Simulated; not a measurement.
**Collinear magnetic orders of RbMnF3**

A self-consistent run ends on one state, which hangs on the start. Several orders of RbMnF3 are therefore started and their energies compared.

Method: PBEsol with U = 4 eV on Mn d; plane-wave spin-polarised DFT, collinear, default PAW files, self-consistent single point.

Report form: the programs' logs are mostly left out.

## Step 1: The starting structure

It takes space group Pm-3m (No. 221, cubic). Conventional cell: a = 4.232 Å, b = 4.232 Å, c = 4.232 Å, α = 90.00°, β = 90.00°, γ = 90.00°. Nearest to Rb lie 12 F at 2.99 Å. Nearest to Mn lie 6 F at 2.12 Å. F has 2 Mn at 2.12 Å and 4 Rb at 2.99 Å nearest. Farther neighbours and most contacts between anions are not listed.

## Step 2: Start 1: ferro +

The density is converged from the given moments; the state reached depends on that start.

All moments start parallel, the simplest order.

Contents of input.yaml:

```yaml
crystal:
  lattice:
    - [4.23247214, 0.0, 0.0]
    - [0.0, 4.23247214, 0.0]
    - [0.0, 0.0, 4.23247214]
  atoms:
    - { symbol: Rb, position: [0.0, 0.0, 0.0] }
    - { symbol: Mn, position: [0.5, 0.5, 0.5], spin: 4.5 }
    - { symbol: F, position: [0.5, 0.0, 0.5] }
    - { symbol: F, position: [0.5, 0.5, 0.0] }
    - { symbol: F, position: [0.0, 0.5, 0.5] }
magnetization:
  spin_polarized: true
kpoints:
  mp_grid: { grid: [8, 8, 8] }
hamiltonian:
  xc: pbesol
  hubbard: { sites: [{ species: Mn, l: d, u_eff: 4.0 }] }
scf:
  occupations: { method: fermi_dirac, width: 0.05 }
checkpoint:
  write: ground.run
  compress: false
  write_wavefunctions: false
  write_every: 100000
```

On the command line:

```bash
dft run input.yaml --threads 8 --pin off --max-ram 15360MiB --backend cpu --events-out ev --progress --plain --runs-dir out
```

The job ended after 1.7 s (8 threads of Arm Neoverse V2, shared host; peak memory 0.53 GiB; 11 s of CPU time).

Site moment by atom:

```tsv
atom	site moment (μB)
Rb1	0.00
Mn2	4.23
F3	0.05
F4	0.05
F5	0.05
```

The run ends ferromagnetic, with moments up to 4.23 μB.

## Step 3: Run 2 (antiferro q=(0,0,1/2) +−)

Wavevectors q are in fractions of the reciprocal vectors of the first cell as typed.

Now an order with opposed moments, at the same cutoff and smearing.

To compare like with like, the orbital state of the lowest run so far is carried over.

This order needs a doubled cell of 10 atoms.

Contents of input.yaml:

```yaml
crystal:
  lattice:
    - [4.23247214, 0.0, 0.0]
    - [0.0, 4.23247214, 0.0]
    - [0.0, 0.0, 8.46494428]
  atoms:
    - { symbol: Rb, position: [0.0, 0.0, 0.0] }
    - { symbol: Rb, position: [0.0, 0.0, 0.5] }
    - { symbol: Mn, position: [0.5, 0.5, 0.25], spin: 4.5 }
    - { symbol: Mn, position: [0.5, 0.5, 0.75], spin: -4.5 }
    - { symbol: F, position: [0.5, 0.0, 0.25] }
    - { symbol: F, position: [0.5, 0.0, 0.75] }
    - { symbol: F, position: [0.5, 0.5, 0.0] }
    - { symbol: F, position: [0.5, 0.5, 0.5] }
    - { symbol: F, position: [0.0, 0.5, 0.25] }
    - { symbol: F, position: [0.0, 0.5, 0.75] }
magnetization:
  spin_polarized: true
kpoints:
  mp_grid: { grid: [8, 8, 4] }
hamiltonian:
  xc: pbesol
  hubbard:
    occupation_matrices:
      a1_more:
        matrix:
          - [0.995, 0.0, 0.0, 0.0, 0.0]
          - [0.0, 0.998, 0.0, 0.0, 0.0]
          - [0.0, 0.0, 0.998, 0.0, 0.0]
          - [0.0, 0.0, 0.0, 0.995, 0.0]
          - [0.0, 0.0, 0.0, 0.0, 0.998]
      a1_less:
        matrix:
          - [0.069, 0.0, 0.0, 0.0, 0.0]
          - [0.0, 0.0252, 0.0, 0.0, 0.0]
          - [0.0, 0.0, 0.0252, 0.0, 0.0]
          - [0.0, 0.0, 0.0, 0.069, 0.0]
          - [0.0, 0.0, 0.0, 0.0, 0.0252]
    sites:
      - { site: 2, l: d, u_eff: 4.0, starting_ns: [{ spin: up, occupation_matrix: a1_more }, { spin: down, occupation_matrix: a1_less }] }
      - { site: 3, l: d, u_eff: 4.0, starting_ns: [{ spin: up, occupation_matrix: a1_less }, { spin: down, occupation_matrix: a1_more }] }
scf:
  occupations: { method: fermi_dirac, width: 0.05 }
  lower_state_search: "off"
checkpoint:
  write: ground.run
  compress: false
  write_wavefunctions: false
  write_every: 100000
```

The job ended after 4.3 s (8 threads; peak memory 1.1 GiB).

Site moment by atom:

```tsv
atom	site moment (μB)
Rb1	0.00
Rb2	0.00
Mn3	4.22
Mn4	-4.22
F5	0.05
F6	-0.05
F7	0.00
F8	0.00
F9	0.05
F10	-0.05
```

The run ends antiferromagnetic, with moments up to 4.22 μB, 1.81 meV an atom below the first run in free energy.

## Step 4: Start 3: antiferro q=(0,1/2,1/2) +−

A self-consistent run from these starting moments shows which magnetic state they lead to.

The shells start from the occupation matrices of the lowest run so far, in the hope that the orders share one orbital state.

The cell is doubled to 10 atoms to hold this order.

This run holds the same structure in another cell (b 4.232 → 8.465 Å, c 8.465 → 5.986 Å, α 90.0 → 45.0°).

Contents of input.yaml:

```yaml
crystal:
  lattice:
    - [4.23247214, 0.0, 0.0]
    - [0.0, 8.46494428, 0.0]
    - [0.0, 4.23247214, 4.23247214]
  atoms:
    - { symbol: Rb, position: [0.0, 0.0, 0.0] }
    - { symbol: Rb, position: [0.0, 0.5, 0.0] }
    - { symbol: Mn, position: [0.5, 0.0, 0.5], spin: 4.5 }
    - { symbol: Mn, position: [0.5, 0.5, 0.5], spin: -4.5 }
    - { symbol: F, position: [0.5, 0.75, 0.5] }
    - { symbol: F, position: [0.5, 0.25, 0.5] }
    - { symbol: F, position: [0.5, 0.25, 0.0] }
    - { symbol: F, position: [0.5, 0.75, 0.0] }
    - { symbol: F, position: [0.0, 0.0, 0.5] }
    - { symbol: F, position: [0.0, 0.5, 0.5] }
magnetization:
  spin_polarized: true
kpoints:
  mp_grid: { grid: [8, 4, 8] }
hamiltonian:
  xc: pbesol
  hubbard:
    occupation_matrices:
      a1_more:
        matrix:
          - [0.9944, 0.0, 0.0, 0.0, 0.0]
          - [0.0, 0.998, 0.0, 0.0, 0.0]
          - [0.0, 0.0, 0.998, 0.0, 0.0]
          - [0.0, 0.0, 0.0, 0.995, 0.0]
          - [0.0, 0.0, 0.0, 0.0, 0.998]
      a1_less:
        matrix:
          - [0.0732, 0.0, 0.0, 0.0, 0.0]
          - [0.0, 0.0256, 0.0, 0.0, 0.0]
          - [0.0, 0.0, 0.0256, 0.0, 0.0]
          - [0.0, 0.0, 0.0, 0.0689, 0.0]
          - [0.0, 0.0, 0.0, 0.0, 0.0251]
    sites:
      - { site: 2, l: d, u_eff: 4.0, starting_ns: [{ spin: up, occupation_matrix: a1_more }, { spin: down, occupation_matrix: a1_less }] }
      - { site: 3, l: d, u_eff: 4.0, starting_ns: [{ spin: up, occupation_matrix: a1_less }, { spin: down, occupation_matrix: a1_more }] }
scf:
  occupations: { method: fermi_dirac, width: 0.05 }
  lower_state_search: "off"
checkpoint:
  write: ground.run
  compress: false
  write_wavefunctions: false
  write_every: 100000
```

Run time: 6.9 s. Hardware: 8 threads; peak memory 1.4 GiB; 52 s of CPU time.

Site moment by atom:

```tsv
atom	site moment (μB)
Rb1	0.00
Rb2	0.00
Mn3	4.22
Mn4	-4.22
F5	0.00
F6	0.00
F7	0.00
F8	0.00
F9	0.05
F10	-0.05
```

The run ends antiferromagnetic, with moments up to 4.22 μB, 3.47 meV an atom below the first run in free energy.

## Step 5: Start 4: antiferro q=(1/2,1/2,1/2) +−

To compare like with like, the orbital state of the lowest run so far is carried over.

This order needs a doubled cell of 10 atoms.

This run holds the same structure in another cell (a 4.232 → 8.465 Å, b 8.465 → 5.986 Å, α 45.0 → 60.0°, β 90.0 → 45.0°, γ 90.0 → 45.0°).

Contents of input.yaml:

```yaml
crystal:
  lattice:
    - [8.46494428, 0.0, 0.0]
    - [4.23247214, 4.23247214, 0.0]
    - [4.23247214, 0.0, 4.23247214]
  atoms:
    - { symbol: Rb, position: [0.0, 0.0, 0.0] }
    - { symbol: Rb, position: [0.5, 0.0, 0.0] }
    - { symbol: Mn, position: [0.75, 0.5, 0.5], spin: 4.5 }
    - { symbol: Mn, position: [0.25, 0.5, 0.5], spin: -4.5 }
    - { symbol: F, position: [0.0, 0.0, 0.5] }
    - { symbol: F, position: [0.5, 0.0, 0.5] }
    - { symbol: F, position: [0.0, 0.5, 0.0] }
    - { symbol: F, position: [0.5, 0.5, 0.0] }
    - { symbol: F, position: [0.5, 0.5, 0.5] }
    - { symbol: F, position: [0.0, 0.5, 0.5] }
magnetization:
  spin_polarized: true
kpoints:
  mp_grid: { grid: [4, 8, 8] }
hamiltonian:
  xc: pbesol
  hubbard:
    occupation_matrices:
      a1_more:
        matrix:
          - [0.9943, 0.0, 0.0, -0.0002, 0.0]
          - [0.0, 0.998, 0.0, 0.0, 0.0]
          - [0.0, 0.0, 0.998, 0.0, 0.0]
          - [-0.0002, 0.0, 0.0, 0.9945, 0.0]
          - [0.0, 0.0, 0.0, 0.0, 0.998]
      a1_less:
        matrix:
          - [0.074, 0.0, 0.0, 0.0018, 0.0]
          - [0.0, 0.0255, 0.0, 0.0, 0.0]
          - [0.0, 0.0, 0.0259, 0.0, 0.0]
          - [0.0018, 0.0, 0.0, 0.0719, 0.0]
          - [0.0, 0.0, 0.0, 0.0, 0.0255]
    sites:
      - { site: 2, l: d, u_eff: 4.0, starting_ns: [{ spin: up, occupation_matrix: a1_more }, { spin: down, occupation_matrix: a1_less }] }
      - { site: 3, l: d, u_eff: 4.0, starting_ns: [{ spin: up, occupation_matrix: a1_less }, { spin: down, occupation_matrix: a1_more }] }
scf:
  occupations: { method: fermi_dirac, width: 0.05 }
  lower_state_search: "off"
checkpoint:
  write: ground.run
  compress: false
  write_wavefunctions: false
  write_every: 100000
```

Wall time 6.2 s (8 threads); peak memory 1.4 GiB.

The run ends antiferromagnetic, with moments up to 4.21 μB, 4.94 meV an atom below the first run in free energy.

## Step 6: Order 5, typed as antiferro q=(0,1/2,1/2) +−

An open shell under U can end in several orbital states, so this order is run again from the occupation matrices of the lowest run so far.

Contents of input.yaml:

```yaml
crystal:
  lattice:
    - [4.23247214, 0.0, 0.0]
    - [0.0, 8.46494428, 0.0]
    - [0.0, 4.23247214, 4.23247214]
  atoms:
    - { symbol: Rb, position: [0.0, 0.0, 0.0] }
    - { symbol: Rb, position: [0.0, 0.5, 0.0] }
    - { symbol: Mn, position: [0.5, 0.0, 0.5], spin: 4.5 }
    - { symbol: Mn, position: [0.5, 0.5, 0.5], spin: -4.5 }
    - { symbol: F, position: [0.5, 0.75, 0.5] }
    - { symbol: F, position: [0.5, 0.25, 0.5] }
    - { symbol: F, position: [0.5, 0.25, 0.0] }
    - { symbol: F, position: [0.5, 0.75, 0.0] }
    - { symbol: F, position: [0.0, 0.0, 0.5] }
    - { symbol: F, position: [0.0, 0.5, 0.5] }
magnetization:
  spin_polarized: true
kpoints:
  mp_grid: { grid: [8, 4, 8] }
hamiltonian:
  xc: pbesol
  hubbard:
    occupation_matrices:
      a1_more:
        matrix:
          - [0.9942, 0.0, 0.0, 0.0, 0.0]
          - [0.0, 0.998, 0.0, 0.0, 0.0]
          - [0.0, 0.0, 0.998, 0.0, 0.0]
          - [0.0, 0.0, 0.0, 0.9942, 0.0]
          - [0.0, 0.0, 0.0, 0.0, 0.998]
      a1_less:
        matrix:
          - [0.0748, 0.0, 0.0, 0.0, 0.0]
          - [0.0, 0.0259, 0.0, 0.0, 0.0]
          - [0.0, 0.0, 0.0259, 0.0, 0.0]
          - [0.0, 0.0, 0.0, 0.0748, 0.0]
          - [0.0, 0.0, 0.0, 0.0, 0.0259]
    sites:
      - { site: 2, l: d, u_eff: 4.0, starting_ns: [{ spin: up, occupation_matrix: a1_more }, { spin: down, occupation_matrix: a1_less }] }
      - { site: 3, l: d, u_eff: 4.0, starting_ns: [{ spin: up, occupation_matrix: a1_less }, { spin: down, occupation_matrix: a1_more }] }
scf:
  occupations: { method: fermi_dirac, width: 0.05 }
  lower_state_search: "off"
checkpoint:
  write: ground.run
  compress: false
  write_wavefunctions: false
  write_every: 100000
```

It took 4.9 s on 8 threads; peak memory 1.2 GiB.

The run ends antiferromagnetic, with moments up to 4.22 μB, 3.47 meV an atom below the first run in free energy.

It ends on the same state as the earlier run of this order.

## Step 7: Start 6: antiferro q=(0,0,1/2) +−

An open shell under U can end in several orbital states, so this order is run again from the occupation matrices of the lowest run so far.

input.yaml, the sections that differ from step 6:

```yaml
crystal:
  lattice:
    - [4.23247214, 0.0, 0.0]
    - [0.0, 4.23247214, 0.0]
    - [0.0, 0.0, 8.46494428]
  atoms:
    - { symbol: Rb, position: [0.0, 0.0, 0.0] }
    - { symbol: Rb, position: [0.0, 0.0, 0.5] }
    - { symbol: Mn, position: [0.5, 0.5, 0.25], spin: 4.5 }
    - { symbol: Mn, position: [0.5, 0.5, 0.75], spin: -4.5 }
    - { symbol: F, position: [0.5, 0.0, 0.25] }
    - { symbol: F, position: [0.5, 0.0, 0.75] }
    - { symbol: F, position: [0.5, 0.5, 0.0] }
    - { symbol: F, position: [0.5, 0.5, 0.5] }
    - { symbol: F, position: [0.0, 0.5, 0.25] }
    - { symbol: F, position: [0.0, 0.5, 0.75] }
kpoints:
  mp_grid: { grid: [8, 8, 4] }
# magnetization, hamiltonian, scf, checkpoint: as in step 6
```

The job ended after 4.3 s (8 threads; peak memory 1.1 GiB; 32 s of CPU time).

The run ends antiferromagnetic, with moments up to 4.22 μB, 1.81 meV an atom below the first run in free energy.

It ends on the same state as the earlier run of this order.

## Step 8: Start 7: ferro +

The same order again, its shells started from the orbital state of the lowest run.

Contents of input.yaml:

```yaml
crystal:
  lattice:
    - [4.23247214, 0.0, 0.0]
    - [0.0, 4.23247214, 0.0]
    - [0.0, 0.0, 4.23247214]
  atoms:
    - { symbol: Rb, position: [0.0, 0.0, 0.0] }
    - { symbol: Mn, position: [0.5, 0.5, 0.5], spin: 4.5 }
    - { symbol: F, position: [0.5, 0.0, 0.5] }
    - { symbol: F, position: [0.5, 0.5, 0.0] }
    - { symbol: F, position: [0.0, 0.5, 0.5] }
magnetization:
  spin_polarized: true
kpoints:
  mp_grid: { grid: [8, 8, 8] }
hamiltonian:
  xc: pbesol
  hubbard:
    occupation_matrices:
      a1_more:
        matrix:
          - [0.9942, 0.0, 0.0, 0.0, 0.0]
          - [0.0, 0.998, 0.0, 0.0, 0.0]
          - [0.0, 0.0, 0.998, 0.0, 0.0]
          - [0.0, 0.0, 0.0, 0.9942, 0.0]
          - [0.0, 0.0, 0.0, 0.0, 0.998]
      a1_less:
        matrix:
          - [0.0748, 0.0, 0.0, 0.0, 0.0]
          - [0.0, 0.0259, 0.0, 0.0, 0.0]
          - [0.0, 0.0, 0.0259, 0.0, 0.0]
          - [0.0, 0.0, 0.0, 0.0748, 0.0]
          - [0.0, 0.0, 0.0, 0.0, 0.0259]
    sites:
      - { site: 1, l: d, u_eff: 4.0, starting_ns: [{ spin: up, occupation_matrix: a1_more }, { spin: down, occupation_matrix: a1_less }] }
scf:
  occupations: { method: fermi_dirac, width: 0.05 }
  lower_state_search: "off"
checkpoint:
  write: ground.run
  compress: false
  write_wavefunctions: false
  write_every: 100000
```

Elapsed: 1.9 s, on 8 threads; peak memory 0.52 GiB.

The run ends ferromagnetic, with moments up to 4.23 μB.

It ends on the same state as the earlier run of this order.

## Step 9: The states side by side

Lowest of the starts tried; no proof of the ground state. Ranking, by row:

```tsv
typed order	final state	order kept	energy over the lowest (meV an atom)	energy (meV a magnetic atom)	largest moment (μB)	net moment (μB a cell)	atoms
antiferro q=(1/2,1/2,1/2) +-	antiferromagnetic	yes	0	0	4.21	0	10
antiferro q=(0,1/2,1/2) +-	antiferromagnetic	yes	1.477	7.386	4.216	0	10
antiferro q=(0,0,1/2) +-	antiferromagnetic	yes	3.134	15.67	4.223	0	10
ferro +	ferromagnetic	yes	4.944	24.72	4.23	5	5
```

## Step 10: Check by the couplings

Couplings from a run on the lowest state (constrained moments), the nearest shells, then any above a tenth of the largest J:

```tsv
pair	distance (Å)	mean J (meV)	range within the shell (meV)
Mn–Mn	4.23	-2.08	0
Mn–Mn	5.99	-0.0284	0
Mn–Mn	7.33	-0.00152	0
Mn–Mn	8.46	0.00540	0
Mn–Mn	9.46	7.0e-5	0
```

With E = −Σ J e·e over ordered pairs, summed pair by pair out to 10.37 Å, the orders cost (meV a magnetic atom):

```tsv
typed order	self-consistent	from the couplings
antiferro q=(1/2,1/2,1/2) +-	0.0	0.0
antiferro q=(0,1/2,1/2) +-	7.4	7.9
antiferro q=(0,0,1/2) +-	15.7	16.2
ferro +	24.7	25.0
```

## Step 11: What came out

* lowest state found: antiferromagnetic (typed antiferro q=(1/2,1/2,1/2) +−)
* largest site moment in that state: 4.21 μB
* net moment a cell in that state: 0 μB
* next state: antiferromagnetic, 7.39 meV a magnetic atom higher

**Reading.** Of the runs that finished, the antiferromagnetic state from the start «antiferro q=(1/2,1/2,1/2) +−» lies lowest, with moments up to 4.21 μB, 7.4 meV a magnetic atom below the next, another antiferromagnetic state. The moments on Mn change by no more than 1 % between the orders, so they keep their size. The couplings rank the orders as the self-consistent runs do; the largest miss is 0.498 meV, on an order at 15.7 meV.

To bear in mind: Only 4 distinct end states were reached, which is no proof of the ground state: further patterns and wavevectors are not in the ranking. The cell is a computed entry of a database, at its computed volume; whether it is the phase that this substance takes at low temperature was not checked, so the results belong to this structure alone. The program's own search for lower states was off in the run that this rests on.

[Logs and program files are shortened in this print: banners, set-up blocks, solver, clock and traceback lines can be left out without a mark of their own.]

[Logs are printed without paths, hosts, clocks, repeated set-up lines and the standing remarks that a program may print on its own settings, such as how far it seeks lower states.]

[Hosts, paths, dates, database ids (printed as entryN), source tags and the programs' standing remarks are cut or masked in the printed files.]

[Where a cell is said to come from a database of computed structures, the database is the Materials Project.]
